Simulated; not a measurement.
# The vacancy V_Sr in SrCl2 (Fm-3m) at charge −1, part 2 of 2

Aim: the structure, spin and electronic states of V_Sr in SrCl2 (Fm-3m) with charge −1. The model is a cell of 54 host atoms with 1 Sr taken out.

Plane-wave PAW DFT, PBEsol; relaxation and single points of a defect supercell at fixed charge in a uniform background.

So far: Set-up; Relaxation, PBEsol.

### 3. Single point

Level of this step: plane-wave PAW DFT, PBEsol; single point of a charged defect supercell on the structure relaxed with PBEsol.

The relaxed structure is kept and the sampling changed to a 2×2×2 shifted mesh. This run also reports how far each state near the gap is spread, and the spin density at the nuclei.

The sampling is now a 2×2×2 shifted mesh.

qm1_M1.point/input.yaml

```yaml
crystal:
  checkpoint: "../qm1_M1.relax.run"
  host: checkpoint
total_charge: -1
basis:
  ecutwfc: 420
  xc_grid: 2
hamiltonian:
  xc: pbesol
kpoints:
  mp_grid: { grid: [2, 2, 2], shift: [0.5, 0.5, 0.5] }
magnetization:
  spin_polarized: true
  initial_magnetization: 1
  spin_locking: { lock_magnetization: hard }
scf:
  occupations: { method: fermi_dirac, width: 0.01 }
  max_iter: 100
output:
  forces: true
  eigenvalues: true
  charged_corrections:
    epsilon: 3.02
    static_epsilon: 7.8
    defect_position: [0.5, 0.333333, 0.666667]
  eigenstates: { localisation: true }
  populations: true
  efg: {}
checkpoint:
  read: "../qm1_M1.relax.run"
  write: "../qm1_M1.point.run"
  compress: false
  write_wavefunctions: false
  write_every: 100000
```

On the command line:

```bash
$ dft run input.yaml --threads 4 --pin off --max-ram 14131MiB --backend cpu --events-out ev --progress --plain --runs-dir out
```

Numbers of over 12 decimals in the logs are rounded to 6 here.

Log:

```text
[...]
crystal.checkpoint: the structure is that of <dir>, a `relax` run, at its step 4: its result, under pbesol at a charge of -1 e; 53 atoms read, 0 with a starting moment; crystal.structure_sha256 for this input is
Sr: output.efg is read without spin–orbit coupling, which moves field gradients at and beside such atoms by some per cent and up to a factor of two; PAW files take it under magnetization.noncollinear and magnetization.spin_orbit
[...]
Crystal: 53 atoms, lattice volume = 1483.219 Å³
Basis set: ecut = 420 eV, 29085 PW (Γ), exchange–correlation on 144×200×200 points (8 copies of the dense FFT grid, shifted against one another)
Bands: 265, of which v1, the nominal top of the filled ones, is band 212 counted from 1 (211 counted from 0)
Symmetry: 1 space group operations
[...]
k-points: 4 of 8 (time reversal used)
[...]
Stability of the state it starts from, as read at its close in the collinear treatment: not read negative (Ritz values of 1 − χ₀K, real part plus size of imaginary part, from 1.0 to 1.1, by its mixing steps under no symmetry); [...]
Starting moments: Σ|m| = 1 μB on 53 of 53 sites; this step starts from the density that it was given
[...]
iter 1 solved again at ethr=5.75e-7 eV; its pass at ethr=3.10e-3 eV (dr2=2.43e-3 eV) is discarded
[...]
SCF iter  10: F=-97679.367920 eV  HF=-97679.367920 eV  |F-HF|=1.30e-9  |Δ(HF+E_count)|=   2.34e-9  Δρ=3.36e-7 (↑9.43e-8 ↓3.36e-7)  dr2=5.51e-9  dr2_m=3.41e-10  M=1.000 μB ∫|m|=1.065 μB  ethr=4.17e-12  ⟨swp⟩=3.0  Hψ=3575  notcnv=0
SCF 1 converged in 10 iterations: F = -97679.367920 eV  dr2 = 5.51e-9
[...]
SCF converged after 10 iterations
[...]
Magnetization: 1.0000 μB (212.0000 up, 211.0000 down)
Absolute magnetization: 1.0647 μB (∫|ρ↑−ρ↓|, with the PAW one-centre terms)
[...]
Per-site moments (μB) at R_I (Å): [(0.000470436, 1.220498), (0.00278111, 1.230027), (0.012302, 1.224762), [... 50 left out ...]
Free energy (F): -97679.367920 eV
[...]
Internal energy: -97679.367733 eV  (E = F + TS)
E sigma→0 (E₀):  -97679.367826 eV
Entropy (-TS):   -0.000187 eV (-0.004 meV/atom)
Fermi energy:    3.066926 (↑ 5.758812, ↓ 3.047679) eV
[...]
--- Forces (eV/Å), atoms counted from 1 ---
  atom   1  Sr    -0.00075494    -0.00353710     0.00315951
  atom   2  Cl     0.00111572     0.00148881     0.00154007
  [... 2 atoms left out ...]
  atom   5  Cl    -0.00179898     0.00434318     0.00505786
  [... 2 atoms left out ...]
  atom   8  Cl     0.00485830     0.00322738     0.00450453
  [... 5 atoms left out ...]
  atom  14  Cl     0.00410739     0.00401965     0.00313038
  [... 3 atoms left out ...]
  atom  18  Cl    -0.00408485    -0.00196418    -0.00236522
  [... 6 atoms left out ...]
  atom  25  Sr     0.00099136     0.00198952    -0.00407957
  [... 6 atoms left out ...]
  atom  32  Cl     0.00612336     0.00206647     0.00352322
  [... 3 atoms left out ...]
  atom  36  Cl    -0.00349080    -0.00466356    -0.00288359
  [... 5 atoms left out ...]
  atom  42  Cl    -0.00390426    -0.00424041    -0.00510697
  [... 1 atom left out ...]
  atom  44  Cl     0.00003193    -0.00562204    -0.00480519
  [... 3 atoms left out ...]
  atom  48  Sr     0.00115625    -0.00303620     0.00294624
  [... 5 atoms left out ...]
  max |Σ_I F_I| component: 2.48e-5 eV/Å
--- PAW observables at the nuclei: V_zz in 10²¹ V/m², potentials from the cell's mean, atoms counted from 1 ---
  [... 8 lines on atoms farther from the defect left out ...]
  atom   5  Cl V_zz =    +1.661225   η = 0.0163   by run symmetry: allowed
            electrostatic potential = -1774.854896 V   contact ρ = 24017.233573 e/Å³   contact ρ_s (e/Å³): all electrons +0.058464, valence +0.092927
  [... 4 lines on atoms farther from the defect left out ...]
  atom   8  Cl V_zz =    +0.759016   η = 0.0561   by run symmetry: allowed
[...]
atom  14  Cl V_zz =    +0.733375   η = 0.0614   by run symmetry: allowed
[...]
atom  18  Cl V_zz =    +1.629365   η = 0.0250   by run symmetry: allowed
[...]
atom  25  Sr V_zz =    +1.328211   η = 0.3565   by run symmetry: allowed
[...]
atom  32  Cl V_zz =    +1.563637   η = 0.0284   by run symmetry: allowed
[...]
atom  36  Cl V_zz =    +0.733424   η = 0.0480   by run symmetry: allowed
[...]
atom  42  Cl V_zz =    +0.764064   η = 0.0436   by run symmetry: allowed
[...]
atom  44  Cl V_zz =    +1.576374   η = 0.0151   by run symmetry: allowed
[...]
atom  48  Sr V_zz =    +1.017938   η = 0.2129   by run symmetry: allowed
[...]
--- Charged-cell corrections in eV (Makov–Payne, q = -1.000 e, ε = 3.020 of the electrons, 7.800 with the ions) ---
[...]
E_corr1          = +0.586238  (monopole, q²α_M/2εL)
  F Makov-Payne    = n/a  (the rows are of the electrons' constant alone; dft place-levels tells what screens the charge)
[...]
--- Band table (eV; the first three rows and the last of 8) ---
[...]
[... further k-points left out ...]
--- Löwdin populations: 53 sites ---
  site symbol       q [e]    m [muB]
     0     Sr      8.3651    -0.0004
     1     Cl      7.7194     0.0030
  [... 2 atoms left out ...]
     4     Cl      7.6512     0.0980
  [... 2 atoms left out ...]
     7     Cl      7.6607     0.0825
  [... 5 atoms left out ...]
    13     Cl      7.6610     0.0821
  [... 3 atoms left out ...]
    17     Cl      7.6520     0.0967
  [... 6 atoms left out ...]
    24     Sr      8.3623    -0.0005
  [... 6 atoms left out ...]
    31     Cl      7.6530     0.0954
  [... 3 atoms left out ...]
    35     Cl      7.6611     0.0820
  [... 5 atoms left out ...]
    41     Cl      7.6606     0.0826
  [... 1 atom left out ...]
    43     Cl      7.6523     0.0964
  [... 3 atoms left out ...]
    47     Sr      8.3625    -0.0005
  [... 5 atoms left out ...]
  spilling = 0.008697 (of n_electrons = 423.000000)
```

It took 4.7 min on 4 threads of Arm Neoverse V2, shared host; peak memory 7.2 GiB.

Reading the cycles: dr2 is the Hartree energy of the density residual (eV), the measure of convergence; HF is the Harris–Foulkes estimate of the energy, which meets the free energy F at convergence.

Under PBEsol at a 2×2×2 shifted mesh the largest force component on this structure is 0.01 eV/Å.

From eigenstates.tsv, first k-point; energies on the run's zero. The participation number counts the atoms that a state is spread over, of 53; bands count from 0.

```csv
spin,band,energy (eV),occupation,participation,largest share on,share
down,205,2.773,1.00,18.5,Cl14,0.10
down,206,2.838,1.00,16.1,Cl5,0.12
down,207,2.887,1.00,31.2,Cl42,0.06
down,208,2.939,1.00,8.4,Cl18,0.17
down,209,2.975,1.00,15.9,Cl5,0.09
down,210,2.979,1.00,13.1,Cl8,0.14
down,211,3.115,0.00,16.3,Cl18,0.10
down,212,8.552,0.00,51.8,Cl21,0.02
down,213,8.717,0.00,41.1,Sr19,0.05
down,214,8.729,0.00,35.5,Sr45,0.06
down,215,8.730,0.00,35.2,Sr1,0.06
up,206,2.805,1.00,17.4,Cl44,0.11
up,207,2.822,1.00,9.7,Cl18,0.16
up,208,2.856,1.00,22.2,Cl14,0.08
up,209,2.877,1.00,19.0,Cl32,0.08
up,210,2.911,1.00,24.2,Cl8,0.08
up,211,3.008,1.00,20.3,Cl32,0.08
up,212,8.547,0.00,51.9,Cl21,0.02
up,213,8.716,0.00,41.2,Sr19,0.05
up,214,8.726,0.00,35.4,Sr45,0.05
up,215,8.727,0.00,35.5,Sr45,0.05
up,216,8.835,0.00,44.4,Sr16,0.05
```

Under PBEsol at the first k-point of a 2×2×2 shifted mesh, the highest filled state is spin up, spread over 20 of 53 atoms, and the lowest empty one, 0.11 eV above it, is spin down, spread over 16 of 53 atoms.

Löwdin populations of the atoms near the centre, and their excess over far atoms of the same element, which can also hold differences between inequivalent host sites (the log counts sites from 0):

```csv
atom,distance from the centre (Å),electrons,excess
Cl42,3.10,7.661,-0.052
Cl14,3.10,7.661,-0.051
Cl36,3.11,7.661,-0.051
Cl8,3.11,7.661,-0.052
Cl18,3.11,7.652,-0.060
Cl32,3.11,7.653,-0.059
Cl5,3.12,7.651,-0.061
Cl44,3.14,7.652,-0.060
```

The largest moments in the atoms' spheres: Cl5 0.09, Cl18 0.09, Cl44 0.09, Cl32 0.08, Cl42 0.07, Cl8 0.07 μB.

Isotropic hyperfine couplings from the contact spin densities (Fermi contact term with core polarisation, no dipolar part), the largest:

```csv
atom,isotope,distance from the centre (Å),contact spin density (e/Å³),A (MHz)
Cl18,35Cl,3.11,0.0595,3.9
Cl42,35Cl,3.10,0.0594,3.9
Cl8,35Cl,3.11,0.0593,3.9
Cl14,35Cl,3.10,0.0590,3.8
Cl36,35Cl,3.11,0.0590,3.8
Cl32,35Cl,3.11,0.0588,3.8
Cl5,35Cl,3.12,0.0585,3.8
Cl44,35Cl,3.14,0.0576,3.7
Sr16,87Sr,4.88,-0.0427,1.2
Cl9,35Cl,5.74,0.0160,1.0
```

From the caveats of place-levels on the PBEsol run of this state at a 2×2×2 shifted mesh, each cut to its opening words:

- charge −1 (1 μB): it parts from the run at its places by a charge that spreads by about 3.5 Å along one vector (1.4 Å or more is wide), by its potential at epsilon 3.02, taken [...]

### 4. What came out

| Property | Result |
| --- | --- |
| charge | −1 |
| total moment | 1.00 μB, locked in the input |
| energy gained in the first finished relaxation of this state as set up | 0.52 eV, from the randomly displaced start |
| largest displacement from the ideal sites | 0.14 Å |
| atoms nearest to the centre | Cl 3.10, Cl 3.10, Cl 3.11, Cl 3.11, Cl 3.11, Cl 3.11, Cl 3.12, Cl 3.14 Å |
| highest filled state at the first k-point | spin up, spread over 20 of 53 atoms |
| lowest empty state at the first k-point | 0.11 eV above it, spin down, spread over 16 of 53 atoms |
| largest moment in an atom's sphere | 0.09 μB on Cl5; 3 others come within a tenth of that |

In words: At charge −1 the cell relaxes by 0.52 eV from its start (a figure that depends in part on that start) in its first finished relaxation; after the last one (PBEsol) atoms stand up to 0.14 Å from the ideal sites; at the first k-point the highest filled state is spread over 20 of 53 atoms and the lowest empty one lies 0.11 eV above it. place-levels (PBEsol) holds charge −1 at 1 μB, and puts (0/−1) at 0.23 eV and (−1/−2) at 0.73 eV above the valence top, with a gap of 5.25 eV. The energy fell by 0.521 eV from the randomly displaced start; against the sites as typed, Cl44 ends farthest off, by 0.14 Å, once the mean shift is taken out. Against a neutral run at the same places, place-levels reads the difference in charge as wide (3.49 Å where it is widest against the cell, wide from 1.38 Å); the carrier so read can be that of either run. Under PBEsol the spin or a carrier reads as spread out; as far as it is, those hyperfine couplings shrink as the cell grows and aren't those of a centre alone. Limits: PBEsol makes the gap too small and tends to spread out bound carriers.

[Logs are printed without paths, hosts, clocks, repeated set-up lines and the standing remarks that a program may print on its own settings, such as how far it seeks lower states.]

[Hosts, paths, dates, database ids (printed as entryN), source tags and the programs' standing remarks are cut or masked in the printed files.]

[A defect's name tells the site on which it was built; relaxed atoms can leave that site.]

[For some hosts the program warned that the k-mesh of the response run may be too coarse for force constants and the static dielectric constant; such warnings are not shown here.]
